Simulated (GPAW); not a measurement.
**Bands by layer and vacuum level of the (100) face of fcc Al (5-atom slab)**

Aim: the bands that angle-resolved photoemission would see on the (100) face of fcc Al (5-atom slab), and the vacuum level.

From the literature, measured:
- Work function, clean Al(100): 4.41 eV (quoted literature experimental value). Quoted in “Microstructure, Corrosion and Mechanical Properties of TiC Particles/Al-5Mg Composite Fillers for Tungsten Arc Welding of 5083 Aluminum Alloy”, 2019, pmc:6766326.
- Band energy, surface-state band bottom at Gamma-bar, energy below Fermi level: 2.76 eV (angle-resolved UPS (He I); sputtered and annealed clean single-crystal surface; Band bottom from a parabolic fit to the photoemission dispersion; Table II credits the experimental values to ref. 10). Quoted in “Theoretical analysis of the electronic structure of the stable and metastable c(2x2) phases of Na on Al(001): Comparison with angle-resolved ultra-violet photoemission spectra”, 1998, arxiv:cond-mat/9808012.

Calculated with GPAW 26.7.0; DFT, PBEsol, PAW datasets of GPAW, plane waves, scalar-relativistic.

### 1. The starting structure

The cell holds 5 atoms: 5 Al. Cell: a = 2.864 Å, b = 2.864 Å, c = 22.100 Å, α = 90.0°, β = 90.0°, γ = 90.0°. It derives from Al. How the cell was made: stoichiometric; both faces alike; layers: 5. Regions: L1, 1 atom (1 Al); L2, 1 atom (1 Al); L3, 1 atom (1 Al); rest, 2 atoms (2 Al). Vacuum lies along c.

Coordinates:

```cif
data_structure
_symmetry_space_group_name_H-M 'P 1'
_symmetry_Int_Tables_number 1
_cell_length_a 2.8638
_cell_length_b 2.8638
_cell_length_c 22.1000
_cell_angle_alpha 90.000
_cell_angle_beta 90.000
_cell_angle_gamma 90.000
_cell_volume 181.25
loop_
_atom_site_label
_atom_site_type_symbol
_atom_site_fract_x
_atom_site_fract_y
_atom_site_fract_z
_atom_site_occupancy
Al1 Al 0.00000 0.00000 0.68326 1
Al2 Al 0.50000 0.50000 0.59163 1
Al3 Al 0.00000 0.00000 0.50000 1
Al4 Al 0.50000 0.50000 0.40837 1
Al5 Al 0.00000 0.00000 0.31674 1
```

### 2. Relaxing the atoms

Levels and vacuum steps follow bond lengths, so the atoms are relaxed first. 1 atoms are held to stand for the bulk.

run.py reads:

```python
import json
import numpy as np
from ase import Atoms
from ase.parallel import paropen
from gpaw import GPAW, PW, FermiDirac, Mixer, MixerDif, setup_paths
from ase.constraints import FixAtoms
from ase.optimize import BFGS

setup_paths.insert(0, '.')
atoms = Atoms(['Al', 'Al', 'Al', 'Al', 'Al'],
              cell=[[2.863782, 0.0, 0.0], [0.0, 2.863782, 0.0], [0.0, 0.0, 22.1]],
              scaled_positions=[[0.0, 0.0, 0.683258], [0.5, 0.5, 0.591629], [0.0, 0.0, 0.5], [0.5, 0.5, 0.408371], [0.0, 0.0, 0.316742]],
              pbc=(True, True, True))
params = dict(mode=PW(420),
              xc='PBEsol',
              kpts={'size': (10, 10, 1), 'gamma': True},
              occupations=FermiDirac(0.05),
              nbands=-8,
              maxiter=200,
              txt='gs.txt',
              mixer=Mixer(0.05, 8, 80))
atoms.set_constraint(FixAtoms([2]))
atoms.calc = calc = GPAW(**params)
opt = BFGS(atoms, trajectory='relax.traj', logfile='relax.log')
done = opt.run(fmax=0.03, steps=45)
atoms.get_potential_energy()
ef = calc.get_fermi_level()
nk, ns = len(calc.get_ibz_k_points()), calc.get_number_of_spins()
out = dict(free=atoms.get_potential_energy(force_consistent=True), ef=ef, nel=calc.get_number_of_electrons(), cell=atoms.cell[:], frac=atoms.get_scaled_positions(wrap=False),
           eig=[[calc.get_eigenvalues(k, s) for k in range(nk)] for s in range(ns)], forces=atoms.get_forces(apply_constraint=False), done=bool(done))
out['v'] = calc.get_electrostatic_potential().mean(axis=(0, 1))
with paropen('out.json', 'w') as f:
    json.dump(out, f, default=lambda a: a.tolist())
```

Started as:

```
$ gpaw-setup -f PBEsol Al > setup.log
$ OMP_NUM_THREADS=1 mpirun -n 2 gpaw python run.py > run.log
```

Output:

```text
__  _  _
 | _ |_)|_||  |
 |__||  | ||/\| - 26.7.0

units:  Angstrom and eV
cores:  2
OpenMP: True

Versions:

Paths:
        _gpaw.cpython-312-x86_64-linux-gnu.so

Git-hashes:

OMP_NUM_THREADS: 1

Environment variables:
  GPAW_CPUPY:          False
  GPAW_DEBUG:          False
  GPAW_MPI_BACKEND:    cgpaw
  GPAW_MPI_OPTIONS:    None
  GPAW_NO_C_EXTENSION: False
  GPAW_NO_GPU_MPI:     False
  GPAW_TRACE:          False
  GPAW_USE_GPUS:       False

Input parameters:
  mode=PW(ecut=420.0),
  kpts=MonkhorstPack(size=(10, 10, 1), gamma=True),
  maxiter=200,
  mixer=Pulay(name='pulay', nmaxold=8, beta=0.05, weight=80, sigma=0.015, g_ss=None),
  nbands=-8,
  occupations=Occupations(name='fermi-dirac', width=0.05, fixmagmom=False),
  xc=XC(name='PBEsol')

Diagonalizing LCAO Hamiltonian
Converting LCAO to pw mode
   .------.
  /|      |
 * |      |
 | |      |
 | |      |
 | |      |
 | |      |
 | |      |
 | |      |
 | |      |
 | |      |
 Al|      |
 | | Al   |
 | |      |
 | |      |
 Al|      |
 | |      |
 | | Al   |
 | |      |
 | |      |
 Al|      |
 | |      |
 | |      |
 | |      |
[...]
| .------.
 |/      /
 *------*

Atoms  # Å, Bohr magnetons
|   | symbol |        x |        y |         z |    initial magnetic moments |
|---|--------|----------|----------|-----------|-----------------------------|
| 0 |     Al | 0.000000 | 0.000000 | 15.100002 | ( 0.0000,  0.0000,  0.0000) |
| 1 |     Al | 1.431891 | 1.431891 | 13.075001 | ( 0.0000,  0.0000,  0.0000) |
| 2 |     Al | 0.000000 | 0.000000 | 11.050000 | ( 0.0000,  0.0000,  0.0000) |
| 3 |     Al | 1.431891 | 1.431891 |  9.024999 | ( 0.0000,  0.0000,  0.0000) |
| 4 |     Al | 0.000000 | 0.000000 |  6.999998 | ( 0.0000,  0.0000,  0.0000) |

Unit cell  # Å
| periodic |        x |        y |         z |   lengths |    angles |
|----------|----------|----------|-----------|-----------|-----------|
|      yes | 2.863782 | 0.000000 |  0.000000 |  2.863782 | 90.000000 |
|      yes | 0.000000 | 2.863782 |  0.000000 |  2.863782 | 90.000000 |
|      yes | 0.000000 | 0.000000 | 22.100000 | 22.100000 | 90.000000 |

Number of symmetries: 16
Symmetry operations  # r_c * U_cc + t_c -> r_c
|    | kind |            matrix            |
|----|------|------------------------------|
|  0 |  E   |  1, 0, 0,  0, 1, 0,  0, 0, 1 |
|  1 |  σ   |  1, 0, 0,  0, 1, 0,  0, 0,-1 |
|  2 |  σ   |  1, 0, 0,  0,-1, 0,  0, 0, 1 |
|  3 |  C2  |  1, 0, 0,  0,-1, 0,  0, 0,-1 |
|  4 |  σ   |  0, 1, 0,  1, 0, 0,  0, 0, 1 |
|  5 |  C2  |  0, 1, 0,  1, 0, 0,  0, 0,-1 |
|  6 |  C4  |  0, 1, 0, -1, 0, 0,  0, 0, 1 |
|  7 |  S4  |  0, 1, 0, -1, 0, 0,  0, 0,-1 |
|  8 |  C4  |  0,-1, 0,  1, 0, 0,  0, 0, 1 |
|  9 |  S4  |  0,-1, 0,  1, 0, 0,  0, 0,-1 |
| 10 |  σ   |  0,-1, 0, -1, 0, 0,  0, 0, 1 |
| 11 |  C2  |  0,-1, 0, -1, 0, 0,  0, 0,-1 |
| 12 |  σ   | -1, 0, 0,  0, 1, 0,  0, 0, 1 |
| 13 |  C2  | -1, 0, 0,  0, 1, 0,  0, 0,-1 |
| 14 |  C2  | -1, 0, 0,  0,-1, 0,  0, 0, 1 |
| 15 |  i   | -1, 0, 0,  0,-1, 0,  0, 0,-1 |

BZ-sampling:
  Number of BZ points: 100
  Number of IBZ points: 21

  Monkhorst-Pack size: [10, 10, 1]
  Monkhorst-Pack shift: [0.05, 0.05, 0.0]

K-points  # in reciprocal-cell coordinates
|     |                                coordinates |     weight |
|-----|--------------------------------------------|------------|
|   0 | (  0.00000000,   0.00000000,   0.00000000) | 0.01000000 |
|   1 | (  0.10000000,   0.00000000,   0.00000000) | 0.04000000 |
|   2 | (  0.10000000,   0.10000000,   0.00000000) | 0.04000000 |
|   3 | (  0.20000000,   0.00000000,   0.00000000) | 0.04000000 |
|   4 | (  0.20000000,   0.10000000,   0.00000000) | 0.08000000 |
|   5 | (  0.20000000,   0.20000000,   0.00000000) | 0.04000000 |
|   6 | (  0.30000000,   0.00000000,   0.00000000) | 0.04000000 |
|   7 | (  0.30000000,   0.10000000,   0.00000000) | 0.08000000 |
|   8 | (  0.30000000,   0.20000000,   0.00000000) | 0.08000000 |
|   9 | (  0.30000000,   0.30000000,   0.00000000) | 0.04000000 |
| ... |                                            |            |
|  20 | (  0.50000000,   0.50000000,   0.00000000) | 0.01000000 |

Plane wave coefficients: 3561
Cutoff: 420.0 eV

Spin-components: 1 (collinear spins)
Bands:           15
Projectors:      25
Spin-degeneracy: 2
Datatype:        complex128

  Storage: CPU
  Wave functions: 17_886_960 bytes (8_943_480 per core)
  Projectors: 22_656_816 bytes (11_328_408 per core)

Parallelization:
  kpt:    2
  domain: 1
  band:   1

Density:
  Valence electrons: 15.0
  Components: 1
  Grid points: [ 14  14 105]
  Charge: 0.0  # |e|

Potential:
  Grid points: [ 14  14 105]

species:
  Al:
    name:    Aluminium
    Z:       13.0
    valence: 3
    core:    10
    charge:  0.0  # [|e|]
    compensation charges:
      type: gauss
      rc: 0.34  # [Å]
      lmax: 2
    cutoffs:
      filter: 1.91  # [Å]
      core: 2.36  # [Å]
    projectors
    | kind |    occ | energy [eV] | rcut [Å] |
    |------|--------|-------------|----------|
    |   3s |  2.000 |      -7.715 |    1.085 |
    |   3p |  1.000 |      -2.689 |    1.085 |
    |    s |        |      19.497 |    1.085 |
    |    p |        |      24.522 |    1.085 |
    |    d |        |       0.000 |    1.085 |

    Using partial waves for Al as LCAO basis

Reference energy: -32950.638634  # eV

eigensolver:
  PPCG
  Converge bands: occupied
  niter=2

density mixing:
  Pulay-Mixer
  Linear mixing parameters: 0.05
  Old densities: 8
  Fourier metric: weight=80, sigma=0.015

occupation numbers:
  Fermi-Dirac:
    width: 0.0500  # eV

poisson solver:
  ecut: 3360.0  # eV

xc functional:
  name: PBEsol with 2 nearest neighbor stencil

Initialization done in: 1.844 s

convergence criteria:
- Maximum [total energy] change in last 3 cyles: 0.0005 eV / valence electron
- Maximum integral of absolute [dens]ity change: 0.0001 electrons / valence electron
- Maximum integral of absolute [eigenst]ate change: 4e-08 eV^2 / valence electron
maximum number of iterations: 200

SCF iterations
|iter     |     time |      energy | eigst |  dens |
|---------|----------|-------------|-------|-------|
|iter:   1|          |  -19.481209 | -0.15 |       |
|iter:   2|          |  -19.383942 | -1.56 | -0.91 |
|iter:   3|          |  -19.338775 | -2.73 | -0.97 |
|iter:   4|          |  -19.286994 | -2.66 | -1.02 |
|iter:   5|          |  -19.326462 | -2.98 | -1.22 |
|iter:   6|          |  -19.275446 | -3.03 | -1.37 |
|iter:   7|          |  -19.281963 | -3.68 | -1.82 |
|iter:   8|          |  -19.275328c| -3.93 | -1.92 |
|iter:   9|          |  -19.275352c| -5.16 | -2.80 |
[...]
|---------|----------|-------------|-------|-------|
|iter:   1|          |  -19.366115 | -2.79 |       |
|iter:   2|          |  -19.288315 | -3.33 | -1.43 |
|iter:   3|          |  -19.283862 | -4.30 | -2.05 |
[...]
|iter:  10|          |  -19.280262c| -7.40c| -3.66 |
|iter:  11|          |  -19.280261c| -8.25c| -4.06c|

Converged in 11 steps
SCF loop duration: 8.827 s (0.802 s/step)
Energy contributions relative to reference atoms: (reference = -32950.638634)

Energy contributions:
  Kinetic:          13.981672
  Coulomb:          -6.959761
  Zero:             -0.024957
  External:          0.000000
  Xc:              -26.265640
  Entropy:          -0.023151
  Spinorbit:         0.000000
  ----------------------------
  Free energy:     -19.291837
  Extrapolated:    -19.280261

dipole moment: (-14.796158, -14.796158, 0.000214)  # |e|*Ang

Fermi level: 0.993
Eigenvalues  # (at kpt = [0.000, 0.000, 0.000])
| band index |      eig [eV] | occ [0-2] |
|------------|---------------|-----------|
[...]
No gap
No difference between direct/indirect transitions

Forces  # eV/Ang
|        x |        y |        z |
|----------|----------|----------|
[...]
Force computation time: 0.136  # s
   .------.
  /|      |
 * |      |
[...]
Al|      |
[...]
| | Al   |
[...]
Al|      |
[...]
| | Al   |
[...]
Al|      |
[...]
| .------.
 |/      /
 *------*

Atoms  # Å, Bohr magnetons
|   | symbol |         x |         y |         z |    initial magnetic moments |
|---|--------|-----------|-----------|-----------|-----------------------------|
[...]
| 2 |     Al |  0.000000 |  0.000000 | 11.050000 | ( 0.0000,  0.0000,  0.0000) |
| 3 |     Al |  1.431891 |  1.431891 |  8.966430 | ( 0.0000,  0.0000,  0.0000) |
| 4 |     Al |  0.000000 | -0.000000 |  6.945728 | ( 0.0000,  0.0000,  0.0000) |

Unit cell  # Å
| periodic |        x |        y |         z |   lengths |    angles |
|----------|----------|----------|-----------|-----------|-----------|
|      yes | 2.863782 | 0.000000 |  0.000000 |  2.863782 | 90.000000 |
|      yes | 0.000000 | 2.863782 |  0.000000 |  2.863782 | 90.000000 |
|      yes | 0.000000 | 0.000000 | 22.100000 | 22.100000 | 90.000000 |

Initialization done in: 0.291 s

convergence criteria:
- Maximum [total energy] change in last 3 cyles: 0.0005 eV / valence electron
- Maximum integral of absolute [dens]ity change: 0.0001 electrons / valence electron
- Maximum integral of absolute [eigenst]ate change: 4e-08 eV^2 / valence electron
maximum number of iterations: 200

SCF iterations
|iter     |     time |      energy | eigst |  dens |
|---------|----------|-------------|-------|-------|
|iter:   1|          |  -19.306667 | -3.26 |       |
|iter:   2|          |  -19.285396 | -3.86 | -1.70 |
|iter:   3|          |  -19.283776 | -4.84 | -2.23 |
[...]
|iter:   8|          |  -19.281512c| -6.13 | -3.21 |
|iter:   9|          |  -19.281518c| -7.28 | -3.56 |
|iter:  10|          |  -19.281523c| -7.70c| -4.21c|

Converged in 10 steps
SCF loop duration: 7.916 s (0.792 s/step)
Energy contributions relative to reference atoms: (reference = -32950.638634)

Energy contributions:
  Kinetic:          13.400075
  Coulomb:          -6.519967
  Zero:             -0.024512
  External:          0.000000
  Xc:              -26.125877
  Entropy:          -0.022485
  Spinorbit:         0.000000
  ----------------------------
  Free energy:     -19.292765
  Extrapolated:    -19.281523

dipole moment: (-14.796468, -14.796468, 0.000275)  # |e|*Ang

Fermi level: 0.996
Eigenvalues  # (at kpt = [0.000, 0.000, 0.000])
| band index |      eig [eV] | occ [0-2] |
|------------|---------------|-----------|
[...]
No gap
No difference between direct/indirect transitions

Forces  # eV/Ang
|        x |        y |        z |
|----------|----------|----------|
[...]
| -0.00000 | -0.00000 |  0.00000 |  # Al   2
|  0.00000 |  0.00000 |  0.05894 |  # Al   3
|  0.00000 |  0.00000 | -0.04713 |  # Al   4

Force computation time: 0.143  # s
   .------.
  /|      |
 * |      |
[...]
Al|      |
[...]
| | Al   |
[...]
Al|      |
[...]
| | Al   |
 | |      |
 | |      |
 | |      |
 Al|      |
 | |      |
 | |      |
 | |      |
 | |      |
 | |      |
 | .------.
 |/      /
 *------*

Atoms  # Å, Bohr magnetons
|   | symbol |         x |         y |         z |    initial magnetic moments |
|---|--------|-----------|-----------|-----------|-----------------------------|
| 0 |     Al | -0.000000 | -0.000000 | 15.169249 | ( 0.0000,  0.0000,  0.0000) |
| 1 |     Al |  1.431891 |  1.431891 | 13.134102 | ( 0.0000,  0.0000,  0.0000) |
| 2 |     Al |  0.000000 |  0.000000 | 11.050000 | ( 0.0000,  0.0000,  0.0000) |
| 3 |     Al |  1.431891 |  1.431891 |  8.965898 | ( 0.0000,  0.0000,  0.0000) |
| 4 |     Al |  0.000000 |  0.000000 |  6.930751 | ( 0.0000,  0.0000,  0.0000) |

Unit cell  # Å
| periodic |        x |        y |         z |   lengths |    angles |
|----------|----------|----------|-----------|-----------|-----------|
|      yes | 2.863782 | 0.000000 |  0.000000 |  2.863782 | 90.000000 |
|      yes | 0.000000 | 2.863782 |  0.000000 |  2.863782 | 90.000000 |
|      yes | 0.000000 | 0.000000 | 22.100000 | 22.100000 | 90.000000 |

Initialization done in: 0.240 s

convergence criteria:
- Maximum [total energy] change in last 3 cyles: 0.0005 eV / valence electron
- Maximum integral of absolute [dens]ity change: 0.0001 electrons / valence electron
- Maximum integral of absolute [eigenst]ate change: 4e-08 eV^2 / valence electron
maximum number of iterations: 200

SCF iterations
|iter     |     time |      energy | eigst |  dens |
|---------|----------|-------------|-------|-------|
|iter:   1|          |  -19.294309 | -3.46 |       |
|iter:   2|          |  -19.286551 | -4.31 | -1.88 |
|iter:   3|          |  -19.285040 | -5.04 | -2.17 |
|iter:   4|          |  -19.282871c| -4.34 | -2.28 |
|iter:   5|          |  -19.282591c| -5.33 | -2.88 |
|iter:   6|          |  -19.282636c| -5.66 | -2.96 |
|iter:   7|          |  -19.282595c| -6.02 | -3.01 |
|iter:   8|          |  -19.282528c| -6.34 | -3.25 |
|iter:   9|          |  -19.282528c| -7.28 | -3.52 |
|iter:  10|          |  -19.282536c| -7.79c| -3.99 |
|iter:  11|          |  -19.282534c| -7.92c| -4.36c|

Converged in 11 steps
SCF loop duration: 8.002 s (0.727 s/step)
Energy contributions relative to reference atoms: (reference = -32950.638634)

Energy contributions:
  Kinetic:          12.872844
  Coulomb:          -6.120459
  Zero:             -0.024126
  External:          0.000000
  Xc:              -25.999816
  Entropy:          -0.021955
  Spinorbit:         0.000000
  ----------------------------
  Free energy:     -19.293511
  Extrapolated:    -19.282534

dipole moment: (-14.796841, -14.796841, 0.000013)  # |e|*Ang

Fermi level: 1.002
Eigenvalues  # (at kpt = [0.000, 0.000, 0.000])
| band index |      eig [eV] | occ [0-2] |
|------------|---------------|-----------|
[...]
|          7 |         3.983 |     0.000 |
|          8 |         4.914 |     0.000 |
|          9 |         6.190 |     0.000 |
|         10 |         6.314 |     0.000 |
|         11 |         6.876 |     0.000 |
|         12 |         6.876 |     0.000 |
|         13 |         7.624 |     0.000 |
|         14 |         7.624 |     0.000 |

No gap
No difference between direct/indirect transitions

Forces  # eV/Ang
|       x |       y |        z |
|---------|---------|----------|
| 0.00000 | 0.00000 |  0.00602 |  # Al   0
| 0.00000 | 0.00000 | -0.01965 |  # Al   1
| 0.00000 | 0.00000 |  0.00000 |  # Al   2
| 0.00000 | 0.00000 |  0.01965 |  # Al   3
| 0.00000 | 0.00000 | -0.00602 |  # Al   4

Force computation time: 0.128  # s
```

It took 67 s on 2 MPI ranks of Intel Xeon at 2.80GHz (Skylake/Cascade Lake), shared host.

Step by step:

```tsv
step	energy less that of the first step (eV)	largest force (eV/Å)
1	0.0000	0.0817
2	-0.0002	0.0760
3	-0.0022	0.0637
4	-0.0026	0.0780
5	-0.0029	0.0811
6	-0.0048	0.0685
7	-0.0061	0.0589
8	-0.0071	0.0196
```

The atoms that moved most (Å):

```tsv
atom	dx	dy	dz	length
Al5	0.000	0.000	-0.069	0.069
Al1	0.000	0.000	0.069	0.069
Al4	0.000	0.000	-0.059	0.059
Al2	0.000	0.000	0.059	0.059
```

Final coordinates:

```
Al
1.0
     2.86378    0.00000    0.00000
     0.00000    2.86378    0.00000
     0.00000    0.00000   22.10000
Al
5
Direct
  0.00000 0.00000 0.68639
  0.50000 0.50000 0.59430
  0.00000 0.00000 0.50000
  0.50000 0.50000 0.40570
  0.00000 0.00000 0.31361
```

This step gave:

| Property | Result |
| --- | --- |
| free energy | -19.29 eV |
| Fermi energy | 1.002 eV |
| work function, upper face | 4.310 eV |
| work function, lower face | 4.310 eV |

The relaxation ends 1.4 meV an atom lower, with a reported largest force of 0.020 eV/Å.

[end of part 1 of 3]

[Logs are printed without paths, hosts, clocks, repeated set-up lines and the standing remarks that a program may print on its own settings, such as how far it seeks lower states.]

[Hosts, paths, dates, database ids (printed as entryN), source tags and the programs' standing remarks are cut or masked in the printed files.]

[Maps of the electrostatic potential energy from the unnamed code leave out the sawtooth potential of an applied field or a dipole correction, so their vacuum need not be flat; work functions include it.]
